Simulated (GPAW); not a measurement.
# MgO (Periclase): what the settings do to the optical spectrum, part 2 of 2

Settings are changed, step by step, from a base run on MgO (Periclase). The cell comes from an older database entry, whose edges can differ from later determinations, mostly by under a per cent.

GPAW 26.7.0; DFT, LDA, plane-wave PAW (GPAW data sets), scalar-relativistic, RPA, optical limit.

So far, electronic dielectric constant ε∞, mean over x, y and z (by symmetry where fewer were run): step 4 (dielectric function, RPA) 3.11.

The database entry behind the starting cell differs from later determinations by our own check (about 0.1 % long), so it need not match the best structure at ambient conditions.

## (7) Bootstrap kernel with scissors of 0.5 eV

The bootstrap kernel takes its long-range strength from the dielectric function itself, with no typed parameter.

This step: DFT, LDA, plane-wave PAW (GPAW data sets), scalar-relativistic, linear-response TDDFT with the bootstrap kernel, optical limit (GPAW 26.7.0).

Contents of df.py:

```python
from gpaw.response.df import DielectricFunction

df = DielectricFunction('full.gpw', frequencies={'type': 'nonlinear', 'domega0': 0.03, 'omega2': 8},
                        ecut=50,
                        eta=0.1,
                        nbands=21,
                        eshift=0.5,
                        txt='df.txt')
for direction in ['x']:
    df.get_dielectric_function(xc='Bootstrap', direction=direction, filename=f'df_{direction}.csv')
```

Launch:

```sh
OMP_NUM_THREADS=1 python df.py
```

What it wrote:

```text
Using integrator: PointIntegrator
NonLinearFrequencyDescriptor(from 0.000 to 114.687 eV, 552 points)
Nonperiodic BCs:  [False False False]
Using integrator: PointIntegrator
NonLinearFrequencyDescriptor(from 0.000 to 114.687 eV, 552 points)
Nonperiodic BCs:  [False False False]

Calculating chi0 body with:
    Ground state adapter containing:
    Number of spins: 1
    Number of kpoints: 4096
    Number of irreducible kpoints: 145
    Number of completely occupied states: 8
    Number of partially occupied states: 8

    Linear response parametrization:
    q_c: [0.0, 0.0, 0.0]
[...]
Calculating chi0 optical extensions with:
    Ground state adapter containing:
    Number of spins: 1
    Number of kpoints: 4096
    Number of irreducible kpoints: 145
    Number of completely occupied states: 8
    Number of partially occupied states: 8

    Linear response parametrization:
    Number of frequency points: 552
    Planewave cutoff: 50.0
    Number of bands: 21
    Number of planewaves: 15
    Broadening (eta): 0.1
Integrating chi0 head and wings.

Symmetries of q_c:
    Direct symmetries (Uq -> q): 48
    Indirect symmetries (TUq -> q): 0
In total 48 allowed symmetries.

145 groups of equivalent kpoints. 96.4599609375% reduction.

Integral kind: spectral function wings
```

It took 5.9 s on 1 thread of Arm Neoverse V1, shared host; peak memory 0.2 GiB.

This step gave:

| Item | Value |
| --- | --- |
| electronic dielectric constant ε∞, mean over x, y and z (by symmetry where fewer were run) | 3.722 |
| main peak of Im epsilon, first axis | 8.816 eV |
| centre of weight of the strongest loss peak in the window | 22.85 eV |

The Im ε has structure finer than the step of the table below, so its rows give means over 0.5 eV, whole bins alone (the curve runs from 0 to 29.9 eV). Peaks (eV: height): base run 5.61: 1.35, 8.39: 3.55, 11.03: 4.75, 15.25: 2.91, 17.83: 2.65; bootstrap kernel with scissors of 0.5 eV 6.07: 3.11, 6.71: 3.42, 7.73: 4.40, 8.83: 7.09, 10.81: 5.85, 15.63: 2.67.

The runs together. Im ε against photon energy; means over each step:

| photon energy (eV) | base run | bootstrap kernel with scissors of 0.5 eV |
| --- | --- | --- |
| 0.5 | 0.00220 | 0.00331 |
| 1.0 | 0.00452 | 0.00679 |
| 1.5 | 0.00710 | 0.0107 |
| 2.0 | 0.0101 | 0.0152 |
| 2.5 | 0.0140 | 0.0209 |
| 3.0 | 0.0193 | 0.0285 |
| 3.5 | 0.0276 | 0.0395 |
| 4.0 | 0.0447 | 0.0581 |
| 4.5 | 0.145 | 0.0996 |
| 5.0 | 0.581 | 0.364 |
| 5.5 | 0.944 | 1.50 |
| 6.0 | 0.937 | 2.30 |
| 6.5 | 1.21 | 2.42 |
| 7.0 | 1.41 | 2.79 |
| 7.5 | 1.66 | 3.58 |
| 8.0 | 2.18 | 4.07 |
| 8.5 | 3.32 | 5.58 |
| 9.0 | 3.22 | 5.88 |
| 9.5 | 3.03 | 4.52 |
| 10.0 | 2.58 | 4.02 |
| 10.5 | 3.89 | 3.82 |
| 11.0 | 4.40 | 5.01 |
| 11.5 | 3.16 | 3.94 |
| 12.0 | 2.67 | 2.52 |
| 12.5 | 2.20 | 2.21 |
| 13.0 | 2.09 | 2.03 |
| 13.5 | 1.74 | 1.89 |
| 14.0 | 2.00 | 1.77 |
| 14.5 | 2.12 | 2.06 |
| 15.0 | 2.69 | 2.28 |
| 15.5 | 2.58 | 2.62 |
| 16.0 | 2.29 | 2.16 |
| 16.5 | 2.32 | 1.93 |
| 17.0 | 2.09 | 1.88 |
| 17.5 | 2.30 | 1.69 |
| 18.0 | 2.47 | 1.85 |
| 18.5 | 1.60 | 1.65 |
| 19.0 | 1.11 | 1.01 |
| 19.5 | 0.872 | 0.747 |
| 20.0 | 0.705 | 0.622 |
| 20.5 | 0.886 | 0.555 |
| 21.0 | 0.996 | 0.717 |
| 21.5 | 0.760 | 0.763 |
| 22.0 | 0.592 | 0.561 |
| 22.5 | 0.562 | 0.460 |
| 23.0 | 0.477 | 0.439 |
| 23.5 | 0.390 | 0.379 |
| 24.0 | 0.396 | 0.314 |
| 24.5 | 0.308 | 0.325 |
| 25.0 | 0.303 | 0.254 |
| 25.5 | 0.279 | 0.256 |
| 26.0 | 0.235 | 0.238 |
| 26.5 | 0.226 | 0.202 |
| 27.0 | 0.207 | 0.197 |
| 27.5 | 0.224 | 0.184 |
| 28.0 | 0.245 | 0.202 |
| 28.5 | 0.182 | 0.221 |
| 29.0 | 0.179 | 0.167 |
| 29.5 | 0.235 | 0.173 |

ε∞ goes from 3.11 to 3.72, the main peak, at 11.1 eV before, now lies at 8.82 eV and the centre of weight of the strongest loss peak goes from 23.4 to 22.8 eV, at about the same cost with the bands' step included (this step alone took 5.9 s, against 5.9 s). Kernel and scissors change together here, so their effects are mixed.

## (8) Fewer bands

Transitions reach only as high as the empty bands summed, and the bands left out also lower the static response.

This step: DFT, LDA, plane-wave PAW (GPAW data sets), scalar-relativistic, RPA, optical limit (GPAW 26.7.0).

Contents of df.py:

```python
from gpaw.response.df import DielectricFunction

df = DielectricFunction('full.gpw', frequencies={'type': 'nonlinear', 'domega0': 0.03, 'omega2': 8},
                        ecut=50,
                        eta=0.1,
                        nbands=12,
                        txt='df.txt')
for direction in ['x']:
    df.get_dielectric_function(xc='RPA', direction=direction, filename=f'df_{direction}.csv')
```

Launch:

```sh
OMP_NUM_THREADS=1 python df.py
```

What it wrote:

```text
Using integrator: PointIntegrator
NonLinearFrequencyDescriptor(from 0.000 to 90.926 eV, 532 points)
Nonperiodic BCs:  [False False False]
Using integrator: PointIntegrator
NonLinearFrequencyDescriptor(from 0.000 to 90.926 eV, 532 points)
Nonperiodic BCs:  [False False False]

Calculating chi0 body with:
    Ground state adapter containing:
    Number of spins: 1
    Number of kpoints: 4096
    Number of irreducible kpoints: 145
    Number of completely occupied states: 8
    Number of partially occupied states: 8

    Linear response parametrization:
    q_c: [0.0, 0.0, 0.0]
[...]
Calculating chi0 optical extensions with:
    Ground state adapter containing:
    Number of spins: 1
    Number of kpoints: 4096
    Number of irreducible kpoints: 145
    Number of completely occupied states: 8
    Number of partially occupied states: 8

    Linear response parametrization:
    Number of frequency points: 532
    Planewave cutoff: 50.0
    Number of bands: 12
    Number of planewaves: 15
    Broadening (eta): 0.1
Integrating chi0 head and wings.

Symmetries of q_c:
    Direct symmetries (Uq -> q): 48
    Indirect symmetries (TUq -> q): 0
In total 48 allowed symmetries.

145 groups of equivalent kpoints. 96.4599609375% reduction.

Integral kind: spectral function wings
```

The job ended after 4.4 s (1 thread; peak memory 0.2 GiB).

Read-outs, printed or worked out from the files:

- electronic dielectric constant ε∞, mean over x, y and z (by symmetry where fewer were run): 2.996
- main peak of Im epsilon, first axis: 11.06 eV

The runs together. Im ε against photon energy; read off at these points:

| photon energy (eV) | base run | fewer bands |
| --- | --- | --- |
| 0.0 | 0 | 0 |
| 1.0 | 0.00451 | 0.00450 |
| 2.0 | 0.0101 | 0.0101 |
| 3.0 | 0.0191 | 0.0191 |
| 4.0 | 0.0434 | 0.0431 |
| 5.0 | 0.684 | 0.676 |
| 6.0 | 0.893 | 0.884 |
| 7.0 | 1.43 | 1.42 |
| 8.0 | 2.06 | 2.05 |
| 8.4 | 3.54 | 3.54 |
| 9.0 | 3.16 | 3.16 |
| 10.0 | 2.55 | 2.55 |
| 10.5 | 4.25 | 4.25 |
| 11.0 | 4.70 | 4.74 |
| 12.0 | 2.74 | 2.81 |
| 13.0 | 2.17 | 2.26 |
| 14.0 | 2.06 | 2.16 |
| 15.0 | 2.65 | - |
| 15.2 | 2.90 | - |
| 16.0 | 2.37 | - |
| 17.0 | 2.08 | - |
| 17.8 | 2.63 | - |
| 18.0 | 2.48 | - |
| 19.0 | 1.11 | - |
| 20.0 | 0.662 | - |
| 21.0 | 1.01 | - |
| 22.0 | 0.613 | - |
| 23.0 | 0.490 | - |
| 24.0 | 0.396 | - |
| 25.0 | 0.313 | - |
| 26.0 | 0.222 | - |
| 27.0 | 0.209 | - |
| 28.0 | 0.261 | - |
| 29.0 | 0.179 | - |

ε∞ goes from 3.11 to 3.00 and the main peak stays at 11.1 eV, at about the same cost with the bands' step included (this step alone took 4.4 s, against 5.9 s).

## (9) Runs side by side

Times include the step that made the bands; memory is that of the last step alone.

Times are for 1 thread of Arm Neoverse V1, shared host. The series side by side:

| no. | run | electronic dielectric constant ε∞, mean over x, y and z (by symmetry where fewer were run) | main peak of Im epsilon, first axis (eV) | time | memory (GiB) |
| --- | --- | --- | --- | --- | --- |
| 1 | dielectric function, RPA | 3.115 | 11.05 | 29 s | 0.2 |
| 2 | long-range kernel, α = 0.2 with scissors of 1.5 eV | 2.921 | 12.51 | 29 s | 0.2 |
| 3 | scissors of 1 eV | 2.938 | 12.05 | 29 s | 0.2 |
| 4 | bootstrap kernel with scissors of 0.5 eV | 3.722 | 8.816 | 29 s | 0.2 |
| 5 | fewer bands | 2.996 | 11.06 | 28 s | 0.2 |

## (10) Outcome

| Property | Result |
| --- | --- |
| electronic dielectric constant ε∞, mean over x, y and z (by symmetry where fewer were run) (RPA) | 3.11 |
| main peak of Im epsilon, first axis | 11.1 eV |
| centre of weight of the strongest loss peak in the window, first axis | 23.4 eV |

ε∞ moves most in “bootstrap kernel with scissors of 0.5 eV” (+20 %), “long-range kernel, α = 0.2 with scissors of 1.5 eV” (-6 %) and “scissors of 1 eV” (-6 %). On the mesh the gap is 4.64 eV and the least direct gap 4.65 eV. Across the runs of step 9 the electronic dielectric constant ε∞, mean over x, y and z (by symmetry where fewer were run) runs from 2.92 (long-range kernel, α = 0.2 with scissors of 1.5 eV) to 3.72 (bootstrap kernel with scissors of 0.5 eV). In the base spectrum excitons and phonon-assisted transitions are missing; LDA gaps are as a rule too small, which pulls the onset down and ε∞ up. Long-range and bootstrap kernels model the attraction of electron and hole only roughly. The sum runs over mesh points, so small or evenly spaced maxima can still be ripples of the mesh. In this version of GPAW the matrix elements of the optical limit are incomplete, which can lower ε − 1 by up to a tenth where first-row anions or d states rule, and shift it by more in d metals.

[Machine, clock and banner lines and Python warnings are left out of the logs.]

[Logs are printed without paths, hosts, clocks, repeated set-up lines and the standing remarks that a program may print on its own settings, such as how far it seeks lower states.]

[Hosts, paths, dates, database ids (printed as entryN), source tags and the programs' standing remarks are cut or masked in the printed files.]
